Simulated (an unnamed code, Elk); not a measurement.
**Accuracy in the optics of GeSe (model structure)**

Aim: to see which settings the spectrum of GeSe (model structure) depends on. The cell was made here by substitution or stacking, whether or not such a phase is known. The cell is first relaxed with the unnamed code.

Method: DFT, PBE, all-electron APW+lo, Dirac cores, scalar-relativistic bands, independent-particle optical response without local fields, in Elk 11.2.3 (patched build).

## 1. Starting point

The cell holds 4 atoms: 2 Se and 2 Ge. Cell: a = 4.557 Å, b = 3.865 Å, c = 29.484 Å, α = 90.0°, β = 90.0°, γ = 90.0°. All S replaced by Se in a single layer of GeS. Vacuum lies along c. The height across the vacuum is the one that the program set for its solve, not the one typed.

## 2. Relaxation

Spectra hang on bond lengths, so the cell is first brought to its minimum.

This step: DFT, PBE, plane-wave PAW, default files, scalar-relativistic, relaxation (unnamed code).

Input file input.yaml:

```yaml
crystal:
  lattice:
    - [4.55694, 0.0, 0.0]
    - [0.0, 3.86476, 0.0]
    - [0.0, 0.0, 18.6810398]
  atoms:
    - { symbol: Se, position: [0.13, 0.0, 0.44082604] }
    - { symbol: Se, position: [0.63, 0.5, 0.55917396] }
    - { symbol: Ge, position: [0.0, 0.0, 0.57606381] }
    - { symbol: Ge, position: [0.5, 0.5, 0.42393619] }
  periodic: [true, true, false]
kpoints:
  mp_grid: { grid: [5, 6, 1] }
scf:
  occupations: { method: fermi_dirac, width: 0.05 }
hamiltonian:
  xc: pbe
output:
  forces: true
  stress: true
relax:
  f_tol: 0.02
  max_steps: 50
  cell: {}
```

Launch:

```sh
$ dft run input.yaml --threads 2 --pin off --max-ram 5120MiB --backend cpu --events-out ev --progress --plain --runs-dir out
```

Numbers of over 12 decimals in the logs are rounded to 6 here.

Output:

```text
[...]
F+E_penalty+E_count = -19528.92461525 eV   max|allowed force component| = 2.432e-3 eV/Å   (the final SCF, on the basis selected at the relaxed cell)
  cell:  # Å, volume = 503.9724 Å³
    - [4.303104, 0.0, 0.0]
    - [0.0, 3.972294, 0.0]
    - [0.0, 0.0, 29.483804]
  atoms:
    - { symbol: Se, position: [0.110749, 0, 0.272896] }
    - { symbol: Se, position: [0.610749, 0.5, 0.360707] }
    - { symbol: Ge, position: [0.019251, 0, 0.358067] }
    - { symbol: Ge, position: [0.519251, 0.5, 0.275537] }
[key lines of the parts left out:]
SCF converged after 7 iterations
Free energy (F): -19528.924615 eV
Fermi energy:    -3.985583 eV
P = ½ c Tr σ = 0.0236 N/m
```

The job ended after 59 s (2 threads of Arm Neoverse V2, shared host; peak memory 0.68 GiB).

With the open boundary the program solves in a cell lengthened to 29.5 Å along the normal; volumes below are of that cell.

The steps of the relaxation:

| step | energy less that of the first step (eV) | largest force component (eV/Å) | volume (Å³) |
| --- | --- | --- | --- |
| 1 | 0.0000 | 0.2813 | 519.25 |
| 2 | -0.0445 | 0.0775 | 521.27 |
| 3 | -0.0526 | 0.0744 | 522.66 |
| 4 | -0.0612 | 0.0914 | 506.28 |
| 5 | -0.0658 | 0.0298 | 509.90 |
| 6 | -0.0688 | 0.0200 | 505.01 |
| 7 | -0.0703 | 0.0010 | 505.72 |
| 8 | -0.0704 | 0.0025 | 503.97 |
| 9* | -0.0701 | 0.0024 | 503.97 |

Relaxation steps marked * repeat the geometry before them on a plane-wave basis chosen anew for their cell, so energy and pressure can jump there.

The run keeps the 4 symmetry operations that it works with, so distortions that break them were not tested.

| cell as run | before | after | change |
| --- | --- | --- | --- |
| a (Å) | 4.557 | 4.303 | -5.6 % |
| b (Å) | 3.865 | 3.972 | +2.8 % |

The atoms that moved most (Å, along periodic axes as changes of fractional coordinates times the final cell, across vacuum about the mean position):

| atom | dx | dy | dz | length |
| --- | --- | --- | --- | --- |
| Ge4 | 0.083 | 0.000 | 0.204 | 0.220 |
| Ge3 | 0.083 | 0.000 | -0.204 | 0.220 |
| Se1 | -0.083 | 0.000 | -0.189 | 0.206 |
| Se2 | -0.083 | 0.000 | 0.189 | 0.206 |

Final coordinates:

```xyz
4
Lattice="4.3031 0.0000 0.0000 0.0000 3.9723 0.0000 0.0000 0.0000 29.4838" Properties=species:S:1:pos:R:3
Se    0.4766    0.0000    8.0460
Se    2.6281    1.9861   10.6350
Ge    0.0828    0.0000   10.5572
Ge    2.2344    1.9861    8.1239
```

The relaxation ends with a largest force component of 0.0024 eV/Å.

## 3. Ground state

The self-consistent density comes first; it also tells whether there is a gap, which decides the occupations and the need for a Drude term.

This step: DFT, PBE, all-electron APW+lo, Dirac cores, scalar-relativistic bands, ground state (Elk 11.2.3 (patched build)).

The cell differs from the one that the last finished run ended in (c 29.484 → 18.681 Å).

Input file elk.in:

```
tasks
  0
  120

xctype
  20

nempty
  11

lorbcnd
  .true.

rgkmax
  7.0

swidth
  0.0018375

maxscl
  100

epsengy
  1e-05

sppath
  './'

avec
  8.1316881752 0.0000000000 0.0000000000
  0.0000000000 7.5065473672 0.0000000000
  0.0000000000 0.0000000000 35.3020489452

atoms
  2
  'Se.in'
  2
  0.1107494455 1.0000000000 0.4307047193   0.000 0.000 0.000
  0.6107494455 0.5000000000 0.5692952807   0.000 0.000 0.000
  'Ge.in'
  2
  0.0192505545 0.0000000000 0.5651276338   0.000 0.000 0.000
  0.5192505545 0.5000000000 0.4348723662   0.000 0.000 0.000

ngridk
  8 8 1

vkloff
  0.5000 0.5000 0.0000
```

Launch:

```sh
$ OMP_NUM_THREADS=2 elk
```

Output:

```text
┌─────────────────────────┐
│ Elk code version 11.2.3 │
└─────────────────────────┘

All units are atomic (Hartree, Bohr, etc.)

┌─────────────────────────────────────────────────┐
│ Ground-state run starting from atomic densities │
└─────────────────────────────────────────────────┘

Lattice vectors :
   8.131688175       0.000000000       0.000000000
   0.000000000       7.506547367       0.000000000
   0.000000000       0.000000000       35.30204895

Reciprocal lattice vectors :
  0.7726790762       0.000000000       0.000000000
[...]
species : 2 (Ge)
   atom 1                    :    30.25081725     (  0.3755029877E-03)
   atom 2                    :    30.25081725     (  0.3755029877E-03)
 total in muffin-tins        :    125.2930226
 total calculated charge     :    131.9993714
 total charge                :    132.0000000
 error                       :   0.6285658585E-03

┌──────────────────────────────┐
│ Self-consistent loop stopped │
└──────────────────────────────┘

Warning : core states of species 2 leak from the muffin-tin :   0.3755029877E-03

Warning : the occupied levels lie far from the species files' linearisation energy :   0.3527895231

Wrote STATE.OUT
[key lines of the parts left out:]
total energy                :     -9058.6837533486
```

Numbers from this step:

| Item | Value |
| --- | --- |
| total energy | -9059 Ha |
| Fermi energy | -1.206 eV |
| DOS at the Fermi level | 1.99e-6 states/eV/cell |
| gap on the k-mesh | 1.494 eV |
| direct gap on the mesh | 1.494 eV |

There is a gap, 1.49 eV on this mesh (points off the mesh can give less), so no carriers' term is needed.

## 4. Independent particles

The spectrum is a sum over vertical transitions between filled and empty bands at the fixed density, so many empty bands are needed.

This step: DFT, PBE, all-electron APW+lo, Dirac cores, scalar-relativistic bands, independent-particle optical response without local fields (Elk 11.2.3 (patched build)).

Changes to elk.in since step 3:

```diff
@@ -1,4 +1,7 @@
 tasks
-  0
-  120
+  121
+
+optcomp
+  1 1
+  3 3
 
@@ -17,9 +20,7 @@
 swidth
-  0.0018375
+  0.0073499
 
-maxscl
-  100
-
-epsengy
-  1e-05
+wplot
+  400 100 0
+  0.0 1.10248
```

Launch:

```sh
$ OMP_NUM_THREADS=2 elk
```

Output:

```text
┌─────────────────────────────────┐
│ Elk code version 11.2.3 started │
└─────────────────────────────────┘

Info(readinput): the functional depends on the density's gradient
 muffin-tin radial points multiplied by    2.00000
 (not where nrmtscf is given)

┌────────────────────┐
│ Current task : 121 │
└────────────────────┘
Info(checkmt): changed muffin-tin radius of species 1 (Se) from   2.4000 to   2.3767
Info(checkmt): changed muffin-tin radius of species 2 (Ge) from   2.4000 to   2.3767

Info(findsymcrys): atomic basis shift (lattice) :
  0.8892505545       0.000000000      0.5692952807
See GEOMETRY.OUT for new atomic positions

Info(dielectric):
 dielectric tensor written to EPSILON_ij.OUT
 optical conductivity written to SIGMA_ij.OUT
 for components
  i = 1, j = 1
  i = 3, j = 3

┌──────────────────┐
│ Elk code stopped │
└──────────────────┘
```

Read-outs, printed or worked out from the files:

```
static polarisability along x : 8.624 Å
```

Sum at mesh points, not converged in k; values under the direct gap are tails of Lorentzian lines. Absorbance of the free sheet, E ∥ x against photon energy; read off at these points:

| photon energy (eV) | absorbance of the free sheet, E ∥ x (%) |
| --- | --- |
| 0.00 | 0 |
| 0.50 | 0.111 |
| 1.00 | 0.753 |
| 1.50 | 5.59 |
| 2.00 | 9.33 |
| 2.33 | 17.4 |
| 2.50 | 17.1 |
| 3.00 | 14.9 |
| 3.50 | 18.2 |
| 4.00 | 10.5 |
| 4.50 | 10.6 |
| 5.00 | 9.15 |
| 5.50 | 7.91 |
| 6.00 | 6.10 |
| 6.50 | 6.05 |
| 7.00 | 6.17 |
| 7.50 | 5.20 |
| 8.00 | 7.82 |
| 8.32 | 9.76 |
| 8.50 | 8.93 |
| 9.00 | 7.50 |
| 9.50 | 5.82 |
| 10.00 | 5.71 |
| 10.50 | 4.65 |
| 11.00 | 5.14 |
| 11.50 | 3.84 |
| 12.00 | 3.73 |
| 12.50 | 3.09 |
| 13.00 | 2.84 |
| 13.50 | 2.32 |
| 14.00 | 2.52 |
| 14.50 | 2.57 |
| 15.00 | 2.42 |

The most distinct maxima of the absorbance of the free sheet, E ∥ x lie at 2.33, 3.52 and 8.32 eV, the highest at 3.52 eV. 

## 5. RPA with local fields

Local fields let the induced charge screen the field inside the cell, which as a rule lowers ε, most along directions where the density is uneven.

This step: DFT, PBE, all-electron APW+lo, Dirac cores, scalar-relativistic bands, RPA, optical limit (Elk 11.2.3 (patched build)).

Changes to elk.in since step 4:

```diff
@@ -1,3 +1,9 @@
 tasks
-  121
+  320
+
+fxctype
+  1
+
+gmaxrf
+  2
```

Launch:

```sh
$ OMP_NUM_THREADS=2 elk
```

Output:

```text

```

The run was cut off at its time limit.

## 6. Scissors of 1 eV

The gap is opened by hand; the transitions move up and the static response falls.

This step: DFT, PBE, all-electron APW+lo, Dirac cores, scalar-relativistic bands, independent-particle optical response without local fields (Elk 11.2.3 (patched build)).

Changes to elk.in since step 5:

```diff
@@ -1,9 +1,3 @@
 tasks
-  320
-
-fxctype
-  1
-
-gmaxrf
-  2
+  121
 
@@ -31,2 +25,5 @@
   0.0 1.10248
+
+scissor
+  0.036749
```

Launch:

```sh
$ OMP_NUM_THREADS=2 elk
```

Output:

```text
┌─────────────────────────────────┐
│ Elk code version 11.2.3 started │
└─────────────────────────────────┘

Info(readinput): the functional depends on the density's gradient
 muffin-tin radial points multiplied by    2.00000
 (not where nrmtscf is given)

┌────────────────────┐
│ Current task : 121 │
└────────────────────┘
Info(checkmt): changed muffin-tin radius of species 1 (Se) from   2.4000 to   2.3767
Info(checkmt): changed muffin-tin radius of species 2 (Ge) from   2.4000 to   2.3767

Info(findsymcrys): atomic basis shift (lattice) :
  0.8892505545       0.000000000      0.5692952807
See GEOMETRY.OUT for new atomic positions

Info(dielectric):
 dielectric tensor written to EPSILON_ij.OUT
 optical conductivity written to SIGMA_ij.OUT
 for components
  i = 1, j = 1
  i = 3, j = 3

┌──────────────────┐
│ Elk code stopped │
└──────────────────┘
```

This step gave:

- static polarisability along x: 6.291 Å

The absorbance of the free sheet has structure finer than the step of the table below, so its rows give means over 0.5 eV, whole bins alone (the curve runs from 0 to 15.4 eV). Peaks (eV: height): base run 2.33: 17.4, 3.52: 18.6, 8.32: 9.77; scissors of 1 eV 3.30: 23.0, 4.58: 22.7, 9.30: 10.8.

The runs together. Table of absorbance of the free sheet by photon energy; means over each step:

| photon energy (eV) | base run (%) | scissors of 1 eV (%) |
| --- | --- | --- |
| 0.5 | 0.127 | 0.0355 |
| 1.0 | 0.906 | 0.159 |
| 1.5 | 4.91 | 0.496 |
| 2.0 | 10.5 | 1.83 |
| 2.5 | 17.2 | 7.93 |
| 3.0 | 15.3 | 14.8 |
| 3.5 | 16.9 | 22.3 |
| 4.0 | 11.5 | 19.4 |
| 4.5 | 10.5 | 20.6 |
| 5.0 | 9.21 | 14.0 |
| 5.5 | 7.91 | 12.5 |
| 6.0 | 6.25 | 10.9 |
| 6.5 | 6.12 | 9.25 |
| 7.0 | 6.09 | 7.24 |
| 7.5 | 5.43 | 7.03 |
| 8.0 | 7.85 | 6.93 |
| 8.5 | 8.96 | 6.13 |
| 9.0 | 7.54 | 8.77 |
| 9.5 | 6.16 | 9.92 |
| 10.0 | 5.64 | 8.32 |
| 10.5 | 4.78 | 6.78 |
| 11.0 | 5.04 | 6.19 |
| 11.5 | 3.95 | 5.22 |
| 12.0 | 3.69 | 5.48 |
| 12.5 | 3.10 | 4.30 |
| 13.0 | 2.84 | 4.00 |
| 13.5 | 2.41 | 3.36 |
| 14.0 | 2.52 | 3.07 |
| 14.5 | 2.50 | 2.60 |
| 15.0 | 2.38 | 2.71 |

The static polarisability goes from 8.62 to 6.29 Å.

## 7. Summary of results

- static polarisability along x: 8.62 Å

In words: The static polarisability moves in “scissors of 1 eV” (-27 %). On the mesh the gap is 1.49 eV and the least direct gap 1.49 eV. Excitons and phonon-assisted transitions are missing, and so are local fields; PBE gaps are as a rule too small, which pulls the onset down and the polarisability up. The curves end at 15 eV, about where the summed bands run out. In the base run the cell is 18.7 Å high, and the in-plane polarisability is (ε − 1) times that height over 4π; a run in another cell uses its own height. In the base run the sum runs over mesh points 0.20 Å⁻¹ apart with no interpolation, so peaks are partly noise of the mesh and static values carry its error. The mesh is shifted off Γ, so gaps read from it can miss the band edges. Besides steps told in other documents, this task had 4 steps that ran out of time; those not told in a step above aren't shown.

[Machine, clock and banner lines and Python warnings are left out of the logs.]

[Logs are printed without paths, hosts, clocks, repeated set-up lines and the standing remarks that a program may print on its own settings, such as how far it seeks lower states.]

[Hosts, paths, dates, database ids (printed as entryN), source tags and the programs' standing remarks are cut or masked in the printed files.]
